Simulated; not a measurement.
# Tl_Mg in MgF2 (P4_2/mnm), charge −1, part 2 of 2

Wanted: the geometry of Tl_Mg at charge −1 in MgF2 (P4_2/mnm), and the states that it brings. We take a cell of 72 host atoms with 1 Mg taken out and 1 Tl put in.

Plane-wave PAW DFT, PBEsol; relaxation and single points of a defect supercell at fixed charge in a uniform background.

So far: Set-up; Relaxation, PBEsol.

### 3. Single point

Level of this step: plane-wave PAW DFT, PBEsol; single point of a charged defect supercell on the structure relaxed with PBEsol; PAW set soft_1.

Defect states can disperse in a cell of this size, so the energy is taken again at a 2×2×2 shifted mesh, on the relaxed structure. This run also reports how far each state near the gap is spread.

The sampling is now a 2×2×2 shifted mesh.

qm1.point/input.yaml

```yaml
crystal:
  checkpoint: "../qm1.relax.run"
  host: checkpoint
total_charge: -1
basis:
  ecutwfc: 420
  xc_grid: 2
hamiltonian:
  xc: pbesol
  pseudopotentials: { kind: paw, paw: { folder: soft_1 }, xc_functional: pbe }
kpoints:
  mp_grid: { grid: [2, 2, 2], shift: [0.5, 0.5, 0.5] }
scf:
  occupations: { method: fermi_dirac, width: 0.01 }
  max_iter: 100
output:
  forces: true
  eigenvalues: true
  charged_corrections:
    epsilon: [2.03, 2.03, 2.06]
    static_epsilon: [5.73, 5.73, 4.84]
    defect_position: [0.5, 0.5, 0.666667]
  eigenstates: { localisation: true }
  populations: true
  band_densities: [{ bands: [v1, v1] }, { bands: [c1, c1] }]
  write_density: true
  write_potential: true
  volumetric_format: npy
  elf: true
checkpoint:
  read: "../qm1.relax.run"
  write: "../qm1.point.run"
  compress: false
  write_wavefunctions: false
  write_every: 100000
```

Run with:

```bash
$ dft run input.yaml --threads 4 --pin off --max-ram 15073MiB --backend cpu --events-out ev --progress --plain --runs-dir out
```

Numbers of over 12 decimals in the logs are rounded to 6 here.

Log:

```text
[...]
crystal.checkpoint: the structure is that of <dir>, a `relax` run, at its step 7: its result, under pbesol at a charge of -1 e; 72 atoms read, 0 with a starting moment; crystal.structure_sha256 for this input is
[...]
Crystal: 72 atoms, lattice volume = 791.292 Å³
Basis set: ecut = 420 eV, 15483 PW (Γ), exchange–correlation on 128×128×128 points (8 copies of the dense FFT grid, shifted against one another)
Bands: 362, of which v1, the nominal top of the filled ones, is band 290 counted from 1 (289 counted from 0)
Symmetry: 1 space group operations
[...]
k-points: 4 of 8 (time reversal used)
[...]
Stability of the state it starts from, as read at its close in the unpolarized treatment: not read negative (Ritz values of 1 − χ₀K, real part plus size of imaginary part, from 1.1 to 2.3, by its mixing steps under no symmetry)
[...]
iter 1 solved again at ethr=3.37e-8 eV; its pass at ethr=3.10e-3 eV (dr2=1.95e-4 eV) is discarded
[...]
SCF iter   3: F=-93803.381390 eV  HF=-93803.381390 eV  |F-HF|=6.71e-8  |Δ(HF+E_count)|=   3.79e-7  Δρ=4.18e-6  dr2=4.68e-8  ethr=1.72e-11  ⟨swp⟩=10.2  Hψ=9162  notcnv=0
SCF 1 converged in 3 iterations: F = -93803.381390 eV  dr2 = 4.68e-8
[...]
SCF converged after 3 iterations
Free energy (F): -93803.381390 eV
[...]
Internal energy: -93803.381390 eV  (E = F + TS)
E sigma→0 (E₀):  -93803.381390 eV
Fermi energy:    7.886572 eV
[...]
--- Forces (eV/Å), atoms counted from 1 ---
  atom   1  Mg    -0.00150892    -0.00076929    -0.00028128
  atom   2  Mg    -0.00008123    -0.00001854    -0.00044842
  [... 12 atoms left out ...]
  atom  15  F      0.00128583     0.00165874    -0.00002301
  [... 12 atoms left out ...]
  atom  28  F     -0.00101902    -0.00102989    -0.00224804
  [... 4 atoms left out ...]
  atom  33  F     -0.00017808    -0.00062340     0.00007048
  atom  34  F      0.00065719    -0.00013496     0.00154736
  [... 13 atoms left out ...]
  atom  48  F     -0.00188520     0.00094314    -0.00051728
  [... 5 atoms left out ...]
  atom  54  F     -0.00110583     0.00208767     0.00022036
  [... 1 atom left out ...]
  atom  56  Mg     0.00159721    -0.00121409    -0.00057051
  [... 5 atoms left out ...]
  atom  62  Mg     0.00153988    -0.00137038     0.00038591
  [... 5 atoms left out ...]
  atom  68  Tl    -0.00169890     0.00169843    -0.00006163
  [... 2 atoms left out ...]
  atom  71  F     -0.00202769    -0.00064990     0.00012761
  [... 1 atom left out ...]
  max |Σ_I F_I| component: 7.07e-5 eV/Å
[...]
F Makov-Payne    = n/a  (the rows are of the electrons' constant alone; dft place-levels tells what screens the charge)
[...]
--- Band table (eV) ---
[...]
[... further k-points left out ...]
--- Löwdin populations: 72 sites ---
  site symbol       q [e]
     0     Mg      8.3464
     1     Mg      8.3461
  [... 12 atoms left out ...]
    14      F      7.7039
  [... 12 atoms left out ...]
    27      F      7.7122
  [... 4 atoms left out ...]
    32      F      7.7596
    33      F      7.7122
  [... 13 atoms left out ...]
    47      F      7.7287
  [... 5 atoms left out ...]
    53      F      7.7287
  [... 1 atom left out ...]
    55     Mg      8.3437
  [... 5 atoms left out ...]
    61     Mg      8.3437
  [... 5 atoms left out ...]
    67     Tl     12.7074
  [... 2 atoms left out ...]
    70      F      7.7037
  [... 1 atom left out ...]
  spilling = 0.004243 (of n_electrons = 580.000000)
--- Band densities, each state counted as filled ---
  window                                       electrons  max residual (eV)  cut levels
  bands: [v1, v1]                               2.000000             3.3e-9           0
  bands: [c1, c1]                               2.000000             2.1e-4           0
```

Run time: 82 s. Hardware: 4 threads of Arm Neoverse V1, shared host; peak memory 4.9 GiB; 5.4 min of CPU time.

Under PBEsol at a 2×2×2 shifted mesh the largest force component on this structure is 0.01 eV/Å.

From eigenstates.tsv, first k-point; energies on the run's zero. The participation number counts the atoms that a state is spread over, of 72; bands count from 0.

| spin | band | energy (eV) | occupation | participation | largest share on | share |
| --- | --- | --- | --- | --- | --- | --- |
| both | 284 | 2.465 | 2.00 | 8.7 | F54 | 0.22 |
| both | 285 | 2.516 | 2.00 | 12.8 | F28 | 0.13 |
| both | 286 | 2.524 | 2.00 | 8.8 | F34 | 0.22 |
| both | 287 | 2.558 | 2.00 | 9.7 | F28 | 0.21 |
| both | 288 | 2.618 | 2.00 | 11.0 | F34 | 0.18 |
| both | 289 | 5.692 | 2.00 | 4.4 | Tl68 | 0.43 |
| both | 290 | 10.087 | 0.00 | 67.9 | Tl68 | 0.02 |
| both | 291 | 10.816 | 0.00 | 24.9 | Tl68 | 0.14 |
| both | 292 | 10.982 | 0.00 | 37.1 | Tl68 | 0.09 |
| both | 293 | 11.550 | 0.00 | 47.6 | F11 | 0.05 |
| both | 294 | 11.629 | 0.00 | 15.1 | Tl68 | 0.20 |

Under PBEsol at the first k-point of a 2×2×2 shifted mesh, the highest filled state is spread over 4 of 72 atoms, and the lowest empty one, 4.40 eV above it, is spread over 68 of 72 atoms.

Löwdin populations of the atoms near the centre, and their excess over far atoms of the same element, which can also hold differences between inequivalent host sites (the log counts sites from 0):

| atom | distance from the centre (Å) | electrons | excess |
| --- | --- | --- | --- |
| Tl68 | 0.43 | 12.707 | - |
| F48 | 2.28 | 7.729 | -0.049 |
| F54 | 2.29 | 7.729 | -0.049 |
| F71 | 2.29 | 7.704 | -0.074 |
| F15 | 2.30 | 7.704 | -0.074 |
| F28 | 2.64 | 7.712 | -0.065 |
| F34 | 2.65 | 7.712 | -0.065 |
| Mg62 | 3.11 | 8.344 | -0.003 |

Smooth density of the highest filled band in the ab plane at fractional z = 0.667, through the centre, with atoms of Mg and F and Tl within 0.45 Å of it.

Ten even steps from '_' (-0.13 Å⁻³) to '@' (0.42 Å⁻³), each cell a mean:
```
::::::::::::::::::::::::::::::::::::::::::::::::::::
::::::::::::::::::::::::::::::::::::::::::::::::::::
::::::::::::::::::::::::::::::::::::::::::::::::::::
::::::::::::::::::--::::::::::::::::::::::::::::::::
::::::::::::::::::::::::::::::::::::::::::::::::::::
::::::::::::::::::::::::::::::::::::::::::::::::::::
::::::::::::::::::::::::::::::::::::::::::::::::::::
::::::::::::::::::::--------::::--++++++--::::::::::
::::::::--::::::::----======--::--@@**==::::::::::::
::::::::::::::::----==----====::::----::::::::::::::
::::::::::::::::--====..__::==--::::::::::::::::::::
::::::::::::::::--====..__::----::::::::::::::::::::
::::::::::::::::::--==----------::::::::::::::::::::
::::::::::::::::::::----------::::::::::::::::::::::
::::::::::::::::::--::::::::::::::::::::::::::::::::
::::::::::::::::==@@==::::::::::::::::::::::::::::::
::::::::::::::::==##--::::::::::::::::::::::::::::::
::::::::::::::::====::::::::::::::::::::::::::::::::
::::::::::::::::::::::::::::::::::::::::::::::::::::
::::::::::::::::::::::::::::::::::::::::::::::::::::
::::::::::::::::::::::::::::::::::::::::::::::::::::
::::::::::::::::::::::::::::::::::::::::::::::::::::
::::::::::::::::::::::::::::::::::::::::::::::::::::
::::::::::::::::::::::::::::::::::::::::::::::::::::
```
Columns run along a (9.3 Å), rows up along b (9.3 Å). Atoms in or near the plane, at fractional coordinates: Mg at (0.99, 0.01), F at (0.35, 0.30), F at (0.14, 0.15), Mg at (0.00, 0.50), F at (0.34, 0.85), F at (0.15, 0.66), Mg at (0.50, 0.00), F at (0.85, 0.35), F at (0.65, 0.15), Tl at (0.47, 0.53), F at (0.85, 0.86), F at (0.70, 0.65).

Smooth density of the lowest empty band in the ab plane at fractional z = 0.667, through the centre, with atoms of Mg and F and Tl within 0.45 Å of it.

Values in units of 1e-2 Å⁻³, 13 rows by 16 columns, each cell a mean:
```
0.3 0.5 0.5 0.4 0.2 0.2 0.2 0.2 0.3 0.4 0.5 0.4 0.2 0.2 0.1 0.2
0.5 0.5 0.5 0.3 0.2 1.9 0.5 0.2 0.4 0.4 0.4 0.3 0.1 1.7 0.9 0.2
0.4 0.4 0.3 0.3 0.1 0.6 0.2 0.2 0.3 0.3 0.3 0.2 0.1 0.3 0.2 0.2
0.3 0.1 0.6 0.1 0.2 0.2 0.3 0.3 0.3 0.2 0.2 0.5 0.1 0.2 0.3 0.4
0.3 0.3 2.1 0.3 0.2 0.4 0.5 0.4 0.4 0.1 0.6 1.8 0.2 0.2 0.3 0.4
0.3 0.2 0.1 0.1 0.3 0.5 0.4 0.3 0.3 0.4 0.1 0.1 0.1 0.2 0.4 0.3
0.3 0.4 0.4 0.3 0.3 0.4 0.4 0.2 0.4 0.6 0.3 0.2 0.2 0.2 0.3 0.3
0.4 0.5 0.4 0.3 0.2 0.1 0.2 0.5 0.6 0.4 0.3 0.2 0.1 0.2 0.2 0.2
0.4 0.4 0.3 0.2 0.2 1.3 0.4 0.1 0.2 0.2 0.3 0.2 0.1 1.6 1.1 0.2
0.3 0.2 0.1 0.1 0.2 1.1 0.3 0.1 0.2 0.2 0.1 0.2 0.2 0.2 0.1 0.3
0.2 0.4 1.2 0.1 0.1 0.1 0.2 0.2 0.2 0.1 1.0 0.4 0.2 0.4 0.4 0.4
0.2 0.3 1.2 0.2 0.3 0.3 0.4 0.4 0.3 0.2 1.2 0.4 0.2 0.5 0.5 0.5
0.3 0.2 0.2 0.3 0.4 0.4 0.4 0.3 0.3 0.3 0.2 0.2 0.3 0.4 0.4 0.3
```
Columns run along a (9.3 Å), rows up along b (9.3 Å). Atoms in or near the plane, at fractional coordinates: Mg at (0.99, 0.01), F at (0.35, 0.30), F at (0.14, 0.15), Mg at (0.00, 0.50), F at (0.34, 0.85), F at (0.15, 0.66), Mg at (0.50, 0.00), F at (0.85, 0.35), F at (0.65, 0.15), Tl at (0.47, 0.53), F at (0.85, 0.86), F at (0.70, 0.65).

Electrostatic potential energy in the ab plane at fractional z = 0.667, through the centre, with atoms of Mg and F and Tl within 0.45 Å of it. With pseudopotentials it is smooth inside the atoms' cores, unlike the true potential.

Values in eV, 13 rows by 16 columns, each cell a mean:
```
-29  -1   8  10  10   6   1 -27 -33  -5   8  10  10   3  -1 -25
  5   8   9   9  -3 -33 -17   5   4   7   9  10   0 -35 -23   6
 10  10   9   8   1 -20  -5  10  10  10  10   9   5 -13  -4  10
 11   5 -12   0   8   9  10  10  10  10   1  -9   5   9  10  10
  7  -9 -38 -15   9   8   2  -7  -1   7 -20 -36  -4  10   9   7
-23  -2   0   8  10   4 -24 -35 -31  -2   5   1  10  10   4 -17
-45 -12   7  10  10   5 -21 -34 -29  -1  10  11  11   9   0 -39
-11   3   9  10  10   8   3  -3   1   8  10  11   8  -9  -5  -6
  9   9  10   9   0 -30 -16  10  10  11  10   9  -2 -36 -24   8
 11  10   8   8   2 -22  -9  11  11  11   8   7   7   0   5  11
  9  -9 -31  -5   9  10  10  10  10  -2 -30 -12   8   9  10   9
 -3  -9 -25  -1  10  10   7   1  -1  -4 -25  -7  10   9   6  -2
-42  -6   8  10  11   9   0 -35 -41  -9   7  10  11   9  -2 -40
```
Columns run along a (9.3 Å; values clipped at the 3rd and 97th percentile), rows up along b (9.3 Å). Atoms in or near the plane, at fractional coordinates: Mg at (0.99, 0.01), F at (0.35, 0.30), F at (0.14, 0.15), Mg at (0.00, 0.50), F at (0.34, 0.85), F at (0.15, 0.66), Mg at (0.50, 0.00), F at (0.85, 0.35), F at (0.65, 0.15), Tl at (0.47, 0.53), F at (0.85, 0.86), F at (0.70, 0.65).

From the caveats of place-levels on the PBEsol run of this state at a 2×2×2 shifted mesh, each cut to its opening words:

- charge −1: its alignment with the host at atomic sites is doubtful: the mean over the far sites moves by +0.0833 eV from their farther parts to their nearer, more than [...]
- charge −1: the far atoms show a dipole or second moment of the defect's charge, for which the correction takes or leaves out 0.054 eV: further moments aren't read, and [...]
- charge −1: its displacements don't fall off away from the defect: farther atoms stand 0.034 Å off the host's places

### 4. Outcome

| Quantity | Value |
| --- | --- |
| charge | −1 |
| total moment | none, the run has no spin polarisation |
| energy gained in the first finished relaxation of this state as set up | 8.52 eV, from the randomly displaced start |
| largest displacement from the ideal sites | 0.65 Å |
| neighbours of Tl68 | F 2.38, F 2.39, F 2.41, F 2.41, F 2.57, F 2.57 Å |
| correction by place-levels, image charge and alignment (PBEsol) | 0.14 eV |
| move of Tl68 off its site | 0.42 Å |
| highest filled state at the first k-point | spread over 4 of 72 atoms |
| lowest empty state at the first k-point | 4.40 eV above it, spread over 68 of 72 atoms |

In words: At charge −1 the cell relaxes by 8.52 eV from its start (a figure that depends in part on that start) in its first finished relaxation; after the last one (PBEsol) atoms stand up to 0.65 Å from the ideal sites; at the first k-point the highest filled state is spread over 4 of 72 atoms and the lowest empty one lies 4.40 eV above it. place-levels (PBEsol) holds charge −1 at 0 μB, and puts (0/−1) at 3.83 eV above the valence top, with a gap of 6.89 eV. The energy fell by 8.520 eV from the randomly displaced start; against the sites as typed, F34 ends farthest off, by 0.65 Å, once the mean shift is taken out. Against a neutral run at the same places, place-levels reads the difference in charge as narrow (1.33 Å where it is widest against the cell, wide from 1.59 Å); the carrier so read can be that of either run. Limits: PBEsol makes the gap too small and tends to spread out bound carriers; spin–orbit coupling, which can matter with heavy atoms, is left out.

[Logs are printed without paths, hosts, clocks, repeated set-up lines and the standing remarks that a program may print on its own settings, such as how far it seeks lower states.]

[Hosts, paths, dates, database ids (printed as entryN), source tags and the programs' standing remarks are cut or masked in the printed files.]

[A defect's name tells the site on which it was built; relaxed atoms can leave that site.]

[For some hosts the program warned that the k-mesh of the response run may be too coarse for force constants and the static dielectric constant; such warnings are not shown here.]
